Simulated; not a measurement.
Entries from a set of simulations; values are calculated unless marked as measured.

### Tc of LaS (Fm-3m) from its phonons

It takes space group Fm-3m (No. 225, cubic). The conventional cell has a = 5.806 Å, b = 5.806 Å, c = 5.806 Å, α = 90.00°, β = 90.00°, γ = 90.00°. Nearest to La lie 6 S at 2.90 Å. S has 6 La at 2.90 Å nearest. Farther neighbours and most contacts between anions are not listed.

- method: DFT PBEsol, scalar-relativistic, plane waves, PAW
- program: unnamed code
- settings of one run: cutoff 420 eV, 12×12×12 k-mesh, Methfessel-Paxton occupations, smearing width 0.2 eV, 16×16×16 scattering mesh, 4×4×4 q-mesh
- cost: 8 runs, 17 min in all on 4 threads of Arm Neoverse V2, shared host (the runs of this entry)
- notes: This run has no spin polarisation although its electron count is odd. The program’s warnings: eigensolver not converged. The resistivity is not converged: the component that moves most changes by 12 % between the two finest meshes at 300 K. By the run’s own test λ is not converged in the fine mesh: it moves by 16 % between the two finest. The run’s transport test calls it not converged in the mesh; ρ(300 K) moves by 12 % in the component that moves most. μ* is a typed number, phonons are harmonic, and spin fluctuations are left out; at μ* = 0.13 McMillan’s formula turns 1 % in λ into about 12 % in Tc.
- meshes: q 4×4×4, k 12×12×12, scattering 16×16×16
- coupling constant λ: 0.333
- log mean phonon energy ħω_log: 15.6 meV
- Allen–Dynes Tc at μ* = 0.1: 0.222 K
- Allen–Dynes Tc at μ* = 0.13: 0.058 K
- anisotropic Eliashberg Tc at μ* = 0.1: 0.216 K

In the last run (PBEsol, q 4×4×4, k 12×12×12, scattering 16×16×16), with λ = 0.33 and ħω_log = 15.6 meV, Tc at μ* = 0.13 is 0.057 K by McMillan's formula and 0.058 K by Allen and Dynes's. Raising μ* from 0.10 to 0.16 lowers the Allen–Dynes value from 0.22 to 0.0076 K.

[Hosts, paths, dates, database ids (printed as entryN), source tags and the programs' standing remarks are cut or masked in the printed files.]
